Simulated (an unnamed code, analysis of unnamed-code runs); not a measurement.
# Does V_P go to the (001) surface of CaCd2P2?, part 2 of 2

Question: does neutral V_P prefer the (001) surface of CaCd2P2 or the inside, and by how much? The same defect is put at one site in each of several layers from the top towards the middle of one slab. Model: a cell of 40 host atoms with 1 P taken out.

unnamed code; plane-wave PAW DFT, PBEsol; a slab with vacuum, neutral defects.

So far. Step 2 (The clean slab): On a dense mesh the slab's energy differs by 17 meV an atom, so the supercells take one more k-point along each vector. Step 3 (Does the supercell reconstruct?): Atoms end at most 0.04 Å from the small cell's positions, so the small cell's structure is at least a local minimum.

**4. The defect, layer by layer**

Level of this step: plane-wave PAW DFT, PBEsol, periodic cell with vacuum; relaxation of a neutral defect in a slab (unnamed code).

Each layer's defect is relaxed from random displacements. Layer 1 is shown in full.

The input, layer1_M1.relax/input.yaml:

```yaml
crystal:
  lattice:
    - [8.584614, 0.0, 0.0]
    - [-4.292306, 7.434494, 0.0]
    - [0.0, 0.0, 25.0]
  atoms:
    - { symbol: Ca, position: [-0.00060603, -0.00102106, 0.36316328] }
    - { symbol: Ca, position: [-0.00054112, -0.00081212, 0.63740944] }
    - { symbol: Cd, position: [0.33257464, 0.16505171, 0.27235839] }
    - { symbol: Cd, position: [0.16586719, 0.33210038, 0.46194922] }
    - { symbol: Cd, position: [0.3328079, 0.16573941, 0.53895611] }
    - { symbol: Cd, position: [0.16607735, 0.33281661, 0.72815923] }
    - { symbol: P, position: [0.16616974, 0.3319965, 0.29346967] }
    - { symbol: P, position: [0.33263937, 0.165619, 0.42858374] }
    - { symbol: P, position: [0.16601448, 0.33249169, 0.57210693] }
    - { symbol: Ca, position: [-0.00057517, 0.49877512, 0.3632083] }
    - { symbol: Ca, position: [-0.00055841, 0.49960614, 0.63746841] }
    - { symbol: Cd, position: [0.33244752, 0.66532011, 0.27229931] }
    - { symbol: Cd, position: [0.16604891, 0.83245169, 0.46167003] }
    - { symbol: Cd, position: [0.33276523, 0.66590846, 0.53882161] }
    - { symbol: Cd, position: [0.1660489, 0.8328089, 0.72834427] }
    - { symbol: P, position: [0.16573953, 0.83182134, 0.29361106] }
    - { symbol: P, position: [0.332654, 0.66554473, 0.42863244] }
    - { symbol: P, position: [0.16610243, 0.8324408, 0.57204235] }
    - { symbol: P, position: [0.33274713, 0.66616961, 0.70701695] }
    - { symbol: Ca, position: [0.49938018, -0.00126574, 0.36316224] }
    - { symbol: Ca, position: [0.4993339, -0.00077176, 0.63753198] }
    - { symbol: Cd, position: [0.83279592, 0.16526406, 0.27245283] }
    - { symbol: Cd, position: [0.66581891, 0.33201001, 0.4618875] }
    - { symbol: Cd, position: [0.83268374, 0.16568106, 0.5389388] }
    - { symbol: Cd, position: [0.66613962, 0.33258166, 0.72822231] }
    - { symbol: P, position: [0.66596924, 0.33183827, 0.29344531] }
    - { symbol: P, position: [0.83262962, 0.1655571, 0.42858967] }
    - { symbol: P, position: [0.66623845, 0.3325956, 0.57207991] }
    - { symbol: P, position: [0.83273114, 0.16592157, 0.70714936] }
    - { symbol: Ca, position: [0.49904187, 0.49853703, 0.36315689] }
    - { symbol: Ca, position: [0.49954418, 0.49941254, 0.63748958] }
    - { symbol: Cd, position: [0.83239678, 0.66524956, 0.27249823] }
    - { symbol: Cd, position: [0.66611617, 0.83224252, 0.46172134] }
    - { symbol: Cd, position: [0.83294488, 0.6659047, 0.53873546] }
    - { symbol: Cd, position: [0.66608886, 0.83261348, 0.72830229] }
    - { symbol: P, position: [0.66574308, 0.83190137, 0.29361312] }
    - { symbol: P, position: [0.83262099, 0.66539646, 0.42855667] }
    - { symbol: P, position: [0.66614232, 0.83246896, 0.57203943] }
    - { symbol: P, position: [0.83278434, 0.6659676, 0.70720953] }
basis:
  ecutwfc: 420
  xc_grid: 2
hamiltonian:
  xc: pbesol
kpoints:
  mp_grid: { grid: [3, 3, 1] }
magnetization:
  spin_polarized: true
  initial_magnetization: 1
  spin_locking: { lock_magnetization: hard }
scf:
  occupations: { method: fermi_dirac, width: 0.01 }
  max_iter: 80
output:
  forces: true
relax:
  f_tol: 0.03
  max_steps: 90
  random_displacement: { amplitude: 0.05, seed: 2680 }
```

On the command line:

```
dft run input.yaml --threads 8 --pin off --max-ram 18841MiB --backend cpu --events-out ev --progress --plain --runs-dir out
```

Numbers of over 12 decimals in the logs are rounded to 6 here.

What it wrote:

```text
[...]
Crystal: 39 atoms, lattice volume = 1595.557 Å³
Basis set: ecut = 420 eV, 31229 PW (Γ), exchange–correlation on 120×120×360 points (8 copies of the dense FFT grid, shifted against one another)
Bands: 286, of which v1, the nominal top of the filled ones, is band 238 counted from 1 (237 counted from 0)
Symmetry: 1 space group operations
k-points: 5 of 9 (time reversal used)
[...]
Starting moments: Σ|m| = 1 μB on 39 of 39 sites
[...]
SCF iter   1: F=—  HF=-156426.585344 eV  |F-HF|=—  |Δ(HF+E_count)|=         —  Δρ=1.68e-2 (↑1.68e-2 ↓1.62e-2)  dr2=5.63e1  dr2_m=1.54e-2  M=1.000 μB ∫|m|=1.000 μB  β_m=0.30  ethr=3.10e-3  ⟨swp⟩=12.1  Hψ=15827  notcnv=0  defer=221
[...]
spin=Collinear: LDOS preconditioning applied to the charge; magnetization (m = ρ↑ − ρ↓) channel mixes plain (no charge-response kernel on spin).
SCF iter   2: F=—  HF=-156414.207328 eV  |F-HF|=—  |Δ(HF+E_count)|=    1.24e1  Δρ=7.59e-3 (↑7.55e-3 ↓7.59e-3)  dr2=7.96e0  dr2_m=9.23e-3  M=1.000 μB ∫|m|=1.002 μB  β_m=0.34  ethr=3.10e-3  ⟨swp⟩=4.0  Hψ=5081  notcnv=0  defer=396
[...]
SCF iter   9: F=-156412.033888 eV  HF=-156412.033891 eV  |F-HF|=3.19e-6  |Δ(HF+E_count)|=   4.14e-5  Δρ=1.46e-5 (↑1.43e-5 ↓1.46e-5)  dr2=2.07e-5  dr2_m=4.49e-8  M=1.000 μB ∫|m|=1.017 μB  ethr=4.74e-9  ⟨swp⟩=3.0  Hψ=10343  notcnv=0
SCF 1 converged in 9 iterations: F = -156412.033888 eV  dr2 = 2.07e-5
[...]
relax step   1: F+E_penalty+E_count = -156412.03388773 eV  Δ(F+E_penalty+E_count) = +0.000e0 eV  max|allowed force component| = 7.110e-1 eV/Å  Δτ_max = 0.0000 Å  (9 SCF iters, dr2 threshold 2.25e-5 eV, accepted)
[...]
relax step   2: F+E_penalty+E_count = -156412.39950125 eV  Δ(F+E_penalty+E_count) = -3.656e-1 eV  max|allowed force component| = 1.916e-1 eV/Å  Δτ_max = 0.1934 Å  (6 SCF iters, dr2 threshold 3.16e-5 eV, accepted)
[...]
relax step   4: F+E_penalty+E_count = -156412.47258532 eV  Δ(F+E_penalty+E_count) = -2.575e-3 eV  max|allowed force component| = 1.791e-2 eV/Å  Δτ_max = 0.0192 Å  (7 SCF iters, accepted)
SCF converged after 7 iterations
Stability checked in part: among states of this total moment the steps that led to this state did not find it unstable. No probe was made; neither looks for a lower state of another moment (fixed_total_moment; see scf.lower_state_search)
Magnetization: 1.0000 μB (238.0000 up, 237.0000 down)
Absolute magnetization: 1.0219 μB (∫|ρ↑−ρ↓|, with the PAW one-centre terms)
[...]
Per-site moments (μB) at R_I (Å): [(0.00142809, 1.223402), (0.021066, 1.186397), (0.00037085, 1.045124), [... 36 left out ...]
Free energy (F): -156412.472585 eV
[...]
Internal energy: -156412.471471 eV  (E = F + TS)
E sigma→0 (E₀):  -156412.472028 eV
Entropy (-TS):   -0.001115 eV (-0.029 meV/atom)
Fermi energy:    3.899385 (↑ 4.159487, ↓ 3.418797) eV
[...]
--- Forces (eV/Å), atoms counted from 1 ---
  atom   1  Ca     0.00071230     0.00217441    -0.00229030
  atom   2  Ca    -0.00443246    -0.00278246     0.00231162
  atom   3  Cd    -0.00092996    -0.00069841    -0.00159349
  atom   4  Cd     0.00129760    -0.00143017    -0.00145397
  atom   5  Cd    -0.00012911    -0.00002914    -0.00163102
  atom   6  Cd    -0.00006483    -0.00272043     0.00760217
  atom   7  P      0.00029120    -0.00092504     0.00401298
  atom   8  P      0.00009951    -0.00170583     0.00094524
  atom   9  P      0.00146218     0.00095954    -0.00503082
  atom  10  Ca    -0.00010484    -0.00119378    -0.00202132
  atom  11  Ca    -0.00065971     0.00017861     0.01790875
  atom  12  Cd     0.00034534     0.00046796    -0.00490506
  atom  13  Cd    -0.00036061     0.00214697    -0.00245868
  atom  14  Cd     0.00095961     0.00118180    -0.00467367
[...]
atom  35  Cd    -0.00032214     0.00023343     0.00078082
  atom  36  P      0.00062704    -0.00072872     0.00576525
  atom  37  P     -0.00071023     0.00146363     0.00012951
  atom  38  P      0.00041699     0.00051266    -0.00481371
  atom  39  P      0.00028924    -0.00136300    -0.00002706
  max |Σ_I F_I| component: 3.64e-5 eV/Å
--- Relaxed structure (4 steps of the walk, 4 accepted, 0 SCFs on fresh bases) ---
  F+E_penalty+E_count = -156412.47258532 eV   max|allowed force component| = 1.791e-2 eV/Å
  atoms:
    - { symbol: Ca, position: [0.002177, 0.000521, 0.363647] }
    - { symbol: Ca, position: [-0.018952, -0.009919, 0.635688] }
    - { symbol: Cd, position: [0.334375, 0.166746, 0.272360] }
    - { symbol: Cd, position: [0.168381, 0.332652, 0.462691] }
    - { symbol: Cd, position: [0.334355, 0.166687, 0.540208] }
    - { symbol: Cd, position: [0.183010, 0.318334, 0.722255] }
    - { symbol: P, position: [0.167814, 0.333195, 0.293926] }
    - { symbol: P, position: [0.334319, 0.166700, 0.429358] }
    - { symbol: P, position: [0.168410, 0.332586, 0.574330] }
    - { symbol: Ca, position: [0.001043, 0.500133, 0.363567] }
    - { symbol: Ca, position: [0.001167, 0.500035, 0.641006] }
    - { symbol: Cd, position: [0.334416, 0.666730, 0.273057] }
    - { symbol: Cd, position: [0.168361, 0.834786, 0.462746] }
    - { symbol: Cd, position: [0.329159, 0.664078, 0.538816] }
    - { symbol: Cd, position: [0.182980, 0.863654, 0.722246] }
    - { symbol: P, position: [0.167811, 0.833702, 0.293866] }
    - { symbol: P, position: [0.332502, 0.665791, 0.429215] }
    - { symbol: P, position: [0.168393, 0.834836, 0.574353] }
    - { symbol: P, position: [0.334999, 0.667002, 0.707239] }
    - { symbol: Ca, position: [0.500283, 0.000540, 0.363670] }
    - { symbol: Ca, position: [0.511205, -0.009878, 0.635715] }
    - { symbol: Cd, position: [0.834231, 0.166594, 0.273084] }
    - { symbol: Cd, position: [0.666210, 0.332628, 0.462702] }
    - { symbol: Cd, position: [0.836959, 0.171883, 0.538743] }
    - { symbol: Cd, position: [0.638362, 0.318711, 0.722391] }
    - { symbol: P, position: [0.667331, 0.333214, 0.293971] }
    - { symbol: P, position: [0.835239, 0.168521, 0.429160] }
    - { symbol: P, position: [0.666205, 0.332579, 0.574332] }
    - { symbol: P, position: [0.834229, 0.166193, 0.707325] }
    - { symbol: Ca, position: [0.500391, 0.498853, 0.363631] }
    - { symbol: Ca, position: [0.511215, 0.520077, 0.635736] }
    - { symbol: Cd, position: [0.834232, 0.666713, 0.273014] }
    - { symbol: Cd, position: [0.667655, 0.833334, 0.459895] }
    - { symbol: Cd, position: [0.836865, 0.664066, 0.538799] }
    - { symbol: Cd, position: [0.667757, 0.833369, 0.729431] }
    - { symbol: P, position: [0.667645, 0.833355, 0.294579] }
    - { symbol: P, position: [0.835224, 0.665765, 0.429199] }
    - { symbol: P, position: [0.667685, 0.833369, 0.568225] }
    - { symbol: P, position: [0.834333, 0.667135, 0.707295] }
```

Wall time 6.1 min (8 threads of Arm Neoverse V1, shared host); peak memory 14 GiB.

The steps of the relaxation:

| step | energy less that of the first step (eV) | largest force component (eV/Å) |
| --- | --- | --- |
| 1 | 0.0000 | 0.7110 |
| 2 | -0.3656 | 0.1916 |
| 3 | -0.4361 | 0.0489 |
| 4 | -0.4387 | 0.0179 |

The atoms that moved most (Å, from the sites as typed, ahead of the random displacement, the mean shift of all atoms taken out):

| atom | dx | dy | dz | length |
| --- | --- | --- | --- | --- |
| Cd6 | 0.197 | -0.116 | -0.145 | 0.271 |
| Cd15 | 0.003 | 0.221 | -0.150 | 0.267 |
| Cd25 | -0.189 | -0.111 | -0.143 | 0.262 |
| Ca21 | 0.131 | -0.076 | -0.042 | 0.157 |
| Ca2 | -0.129 | -0.076 | -0.040 | 0.155 |
| Ca31 | 0.001 | 0.146 | -0.041 | 0.151 |
| P38 | -0.001 | -0.001 | -0.092 | 0.092 |
| Ca11 | 0.003 | -0.005 | 0.091 | 0.092 |

The relaxed structure:

```xyz
39
Lattice="8.5846 0.0000 0.0000 -4.2923 7.4345 0.0000 0.0000 0.0000 25.0000" Properties=species:S:1:pos:R:3
Ca    0.0165    0.0039    9.0912
Ca   -0.1201   -0.0737   15.8922
Cd    2.1548    1.2397    6.8090
Cd    0.0176    2.4731   11.5673
Cd    2.1548    1.2392   13.5052
Cd    0.2047    2.3667   18.0564
P     0.0104    2.4771    7.3481
P     2.1545    1.2393   10.7339
P     0.0182    2.4726   14.3582
Ca   -2.1378    3.7182    9.0892
Ca   -2.1363    3.7175   16.0252
Cd    0.0090    4.9568    6.8264
Cd   -2.1378    6.2062   11.5687
Cd   -0.0247    4.9371   13.4704
Cd   -2.1363    6.4208   18.0562
P    -2.1379    6.1982    7.3467
P    -0.0034    4.9498   10.7304
P    -2.1378    6.2066   14.3588
P     0.0129    4.9588   17.6810
Ca    4.2924    0.0040    9.0917
Ca    4.4309   -0.0734   15.8929
Cd    6.4465    1.2385    6.8271
Cd    4.2914    2.4729   11.5676
Cd    6.4472    1.2779   13.4686
Cd    4.1121    2.3695   18.0598
P     4.2985    2.4773    7.3493
P     6.4469    1.2529   10.7290
P     4.2916    2.4726   14.3583
P     6.4482    1.2356   17.6831
Ca    2.1544    3.7087    9.0908
Ca    2.1563    3.8665   15.8934
Cd    4.2998    4.9567    6.8253
Cd    2.1546    6.1954   11.4974
Cd    4.3338    4.9370   13.4700
Cd    2.1554    6.1957   18.2358
P     2.1545    6.1956    7.3645
P     4.3124    4.9496   10.7300
P     2.1547    6.1957   14.2056
P     4.2989    4.9598   17.6824
```

The atoms nearest to the centre after the run:

| atom | distance (Å) |
| --- | --- |
| Cd6 | 2.277 |
| Cd15 | 2.280 |
| Cd25 | 2.304 |
| Ca2 | 3.167 |
| Ca31 | 3.180 |
| Ca21 | 3.183 |
| P9 | 4.132 |
| P18 | 4.133 |
| P28 | 4.144 |
| Cd5 | 4.173 |

All relaxations:

| layer | depth (Å) | moment (μB) | outcome | structures computed | largest displacement from the input (Å) | time |
| --- | --- | --- | --- | --- | --- | --- |
| 1 | 0.53 | 1 | converged | 4 | 0.27 | 6.1 min |
| 2 | 3.91 | 1 | converged | 4 | 0.23 | 6.1 min |

The relaxation ends 11 meV an atom lower than the displaced start, with a largest force component of 0.018 eV/Å.

**5. Energies and states**

Single points on the relaxed structures give the energies, all at one sampling, and show where the defect's states lie.

The input, layer2_M1.point.pbesol/input.yaml:

```yaml
crystal:
  lattice:
    - [8.584614, 0.0, 0.0]
    - [-4.292306, 7.434494, 0.0]
    - [0.0, 0.0, 25.0]
  atoms:
    - { symbol: Ca, position: [9.242e-05, 0.00090274, 0.36433098] }
    - { symbol: Ca, position: [-0.00842511, -0.01591366, 0.63625094] }
[... 1 atom line left out ...]
    - { symbol: Cd, position: [0.16491801, 0.33041882, 0.47075737] }
    - { symbol: Cd, position: [0.32179766, 0.17559022, 0.54034125] }
[... 5 atom lines left out ...]
    - { symbol: Ca, position: [-0.0085819, 0.50599912, 0.63626579] }
[... 2 atom lines left out ...]
    - { symbol: Cd, position: [0.32102016, 0.64308076, 0.54010657] }
[... 9 atom lines left out ...]
    - { symbol: Cd, position: [0.85274196, 0.17549452, 0.54016238] }
[... 6 atom lines left out ...]
    - { symbol: Ca, position: [0.51359908, 0.50634889, 0.63636156] }
[... 7 atom lines left out ...]
    - { symbol: P, position: [0.83235435, 0.66531623, 0.70685307] }
basis:
  ecutwfc: 420
  xc_grid: 2
hamiltonian:
  xc: pbesol
kpoints:
  mp_grid: { grid: [3, 3, 1] }
magnetization:
  spin_polarized: true
  initial_magnetization: 1
  spin_locking: { lock_magnetization: hard }
scf:
  occupations: { method: fermi_dirac, width: 0.01 }
  max_iter: 80
output:
  forces: true
  eigenvalues: true
  eigenstates: { localisation: true }
  populations: true
checkpoint:
  write: "../layer2_M1.point.pbesol.run"
  compress: false
  write_wavefunctions: false
  write_every: 100000
```

What it wrote:

```text
[...]
Crystal: 39 atoms, lattice volume = 1595.557 Å³
Basis set: ecut = 420 eV, 31229 PW (Γ), exchange–correlation on 120×120×360 points (8 copies of the dense FFT grid, shifted against one another)
Bands: 286, of which v1, the nominal top of the filled ones, is band 238 counted from 1 (237 counted from 0)
Symmetry: 1 space group operations
[...]
k-points: 5 of 9 (time reversal used)
[...]
Starting moments: Σ|m| = 1 μB on 39 of 39 sites
[...]
SCF iter   1: F=—  HF=-156427.436305 eV  |F-HF|=—  |Δ(HF+E_count)|=         —  Δρ=1.68e-2 (↑1.68e-2 ↓1.63e-2)  dr2=5.67e1  dr2_m=1.55e-2  M=1.000 μB ∫|m|=1.003 μB  β_m=0.30  ethr=3.10e-3  ⟨swp⟩=13.0  Hψ=15818  notcnv=0  defer=193
[...]
spin=Collinear: Resta preconditioning applied to the charge; magnetization (m = ρ↑ − ρ↓) channel mixes plain (no charge-response kernel on spin).
SCF iter   2: F=—  HF=-156417.094951 eV  |F-HF|=—  |Δ(HF+E_count)|=    1.03e1  Δρ=9.26e-3 (↑9.26e-3 ↓9.11e-3)  dr2=1.71e1  dr2_m=9.66e-3  M=1.000 μB ∫|m|=1.004 μB  β_m=0.47  ethr=3.10e-3  ⟨swp⟩=3.0  Hψ=4595  notcnv=0  defer=423
[...]
SCF iter  12: F=-156412.710503 eV  HF=-156412.710503 eV  |F-HF|=7.04e-9  |Δ(HF+E_count)|=   3.59e-8  Δρ=4.80e-7 (↑4.78e-7 ↓4.80e-7)  dr2=2.56e-8  dr2_m=4.90e-11  M=1.000 μB ∫|m|=1.028 μB  ethr=2.11e-11  ⟨swp⟩=18.7  Hψ=18424  notcnv=0
SCF 1 converged in 12 iterations: F = -156412.710503 eV  dr2 = 2.56e-8
[...]
SCF converged after 12 iterations
[...]
Magnetization: 1.0000 μB (238.0000 up, 237.0000 down)
Absolute magnetization: 1.0337 μB (∫|ρ↑−ρ↓|, with the PAW one-centre terms)
[...]
Per-site moments (μB) at R_I (Å): [(0.000832553, 1.215497), (0.023277, 1.212594), (0.000248376, 1.044925), [... 36 left out ...]
Free energy (F): -156412.710503 eV
[...]
Internal energy: -156412.710497 eV  (E = F + TS)
E sigma→0 (E₀):  -156412.710500 eV
Entropy (-TS):   -0.000006 eV (-0.000 meV/atom)
Fermi energy:    3.921014 (↑ 4.154723, ↓ 3.537557) eV
[...]
--- Forces (eV/Å), atoms counted from 1 ---
  atom   1  Ca    -0.00588004    -0.00407329     0.00693791
  atom   2  Ca    -0.00365985    -0.00344751    -0.00402073
  [... 1 atom left out ...]
  atom   4  Cd    -0.00536806     0.00731167    -0.01527006
  atom   5  Cd     0.00695504    -0.00733075     0.00183083
  atom   6  Cd     0.00372873    -0.00776950     0.00715557
  [... 2 atoms left out ...]
  atom   9  P      0.00043831    -0.00156576     0.00617409
  [... 1 atom left out ...]
  atom  11  Ca     0.00672988     0.00065625     0.00602612
  [... 2 atoms left out ...]
  atom  14  Cd     0.00045524     0.00971171     0.01314403
  [... 9 atoms left out ...]
  atom  24  Cd    -0.00861801    -0.00441514     0.00482692
  [... 4 atoms left out ...]
  atom  29  P     -0.00048581     0.00446417     0.00022061
  [... 1 atom left out ...]
  atom  31  Ca    -0.00439494     0.00007754    -0.00226783
  [... 8 atoms left out ...]
  max |Σ_I F_I| component: 4.52e-5 eV/Å
--- Band table (eV; the first three rows and the last of 10) ---
[...]
[... further k-points left out ...]
--- Löwdin populations: 39 sites ---
  site symbol       q [e]    m [muB]
     0     Ca      8.4734     0.0002
     1     Ca      8.5381     0.0216
  [... 1 atom left out ...]
     3     Cd     18.9699     0.0210
     4     Cd     19.0758     0.0949
     5     Cd     18.8461     0.0030
  [... 2 atoms left out ...]
     8      P      6.5167     0.0049
  [... 1 atom left out ...]
    10     Ca      8.5385     0.0220
  [... 2 atoms left out ...]
    13     Cd     19.0766     0.0952
  [... 9 atoms left out ...]
    23     Cd     19.0750     0.0948
  [... 4 atoms left out ...]
    28      P      6.5162     0.0049
  [... 1 atom left out ...]
    30     Ca      8.5382     0.0218
  [... 8 atoms left out ...]
  spilling = 0.014424 (of n_electrons = 475.000000)
```

The job ended after 3.6 min (8 threads; peak memory 14 GiB; 25 min of CPU time).

From eigenstates.tsv, first k-point; energies on the run's zero. The participation number counts the atoms that a state is spread over, of 39; bands count from 0.

| spin | band | energy (eV) | occupation | participation | largest share on | share |
| --- | --- | --- | --- | --- | --- | --- |
| down | 231 | 2.485 | 1.00 | 16.8 | P37 | 0.14 |
| down | 232 | 2.554 | 1.00 | 22.5 | P37 | 0.09 |
| down | 233 | 2.864 | 1.00 | 11.5 | P9 | 0.15 |
| down | 234 | 2.865 | 1.00 | 11.5 | P19 | 0.15 |
| down | 235 | 3.305 | 1.00 | 12.3 | P7 | 0.12 |
| down | 236 | 3.305 | 1.00 | 12.3 | P7 | 0.12 |
| down | 237 | 4.130 | 0.00 | 22.9 | Cd6 | 0.08 |
| down | 238 | 4.284 | 0.00 | 30.4 | Cd13 | 0.06 |
| down | 239 | 4.608 | 0.00 | 25.5 | Ca2 | 0.07 |
| down | 240 | 4.609 | 0.00 | 25.6 | Ca11 | 0.07 |
| down | 241 | 4.647 | 0.00 | 25.5 | Cd34 | 0.10 |
| up | 232 | 2.523 | 1.00 | 20.8 | P37 | 0.10 |
| up | 233 | 2.848 | 1.00 | 11.3 | P9 | 0.15 |
| up | 234 | 2.848 | 1.00 | 11.3 | P19 | 0.15 |
| up | 235 | 3.298 | 1.00 | 12.2 | P7 | 0.13 |
| up | 236 | 3.299 | 1.00 | 12.2 | P7 | 0.13 |
| up | 237 | 4.072 | 1.00 | 22.9 | Cd6 | 0.08 |
| up | 238 | 4.271 | 0.00 | 30.4 | Cd13 | 0.06 |
| up | 239 | 4.556 | 0.00 | 24.1 | Ca2 | 0.07 |
| up | 240 | 4.557 | 0.00 | 24.1 | Ca11 | 0.07 |
| up | 241 | 4.627 | 0.00 | 25.0 | Cd34 | 0.11 |
| up | 242 | 4.734 | 0.00 | 22.2 | Cd6 | 0.08 |

Valence electrons by atom (Löwdin), nearest atoms first, with the excess over far atoms of the same element, which can also hold differences between inequivalent host sites (the log counts sites from 0):

| atom | distance from the centre (Å) | electrons | excess |
| --- | --- | --- | --- |
| Cd14 | 2.44 | 19.077 | 0.229 |
| Cd5 | 2.46 | 19.076 | 0.229 |
| Cd24 | 2.46 | 19.075 | 0.228 |
| Cd4 | 2.53 | 18.970 | 0.123 |
| Ca31 | 3.04 | 8.538 | 0.062 |
| Ca11 | 3.04 | 8.539 | 0.063 |
| Ca2 | 3.05 | 8.538 | 0.062 |
| Cd6 | 3.81 | 18.846 | -0.001 |

The largest moments in the atoms' spheres: Cd14 0.04, Cd24 0.04, Cd5 0.04, Ca2 0.02, Ca11 0.02, Ca31 0.02 μB.

Against the clean slab and P (black phosphorus):

| layer | depth (Å) | total moment (μB) | formation energy (eV) | against the deepest layer (eV) |
| --- | --- | --- | --- | --- |
| 1 | 0.53 | 1 | 2.39 | 0.24 |
| 2 | 3.91 | 1 | 2.15 | 0.00 |

**6. Summary of results**

```yaml
highest_less_deepest_of_the_layers_obtained_pbesol: 0.24 eV
layer_of_the_lowest_energy_pbesol: 2
```

**Reading.** Under PBEsol V_P is 0.24 eV higher in layer 1 than in layer 2, 3.9 Å down, so of the sites run the one at the surface is the less favoured. The clean slab's gap at this sampling is 0.87 eV. Limits: neutral states alone; one site a layer, which need not be the same crystallographic site in every layer, at most four layers; one defect on one side of the slab, 8.6 Å from its images and with no dipole correction; the deepest layer of so thin a slab is not yet bulk, and the thickness was not varied; the in-plane lattice is the database's, not relaxed here; no adsorbates, no temperature.

[Logs are printed without paths, hosts, clocks, repeated set-up lines and the standing remarks that a program may print on its own settings, such as how far it seeks lower states.]

[Hosts, paths, dates, database ids (printed as entryN), source tags and the programs' standing remarks are cut or masked in the printed files.]

[Maps of the electrostatic potential energy from the unnamed code leave out the sawtooth potential of an applied field or a dipole correction, so their vacuum need not be flat.]
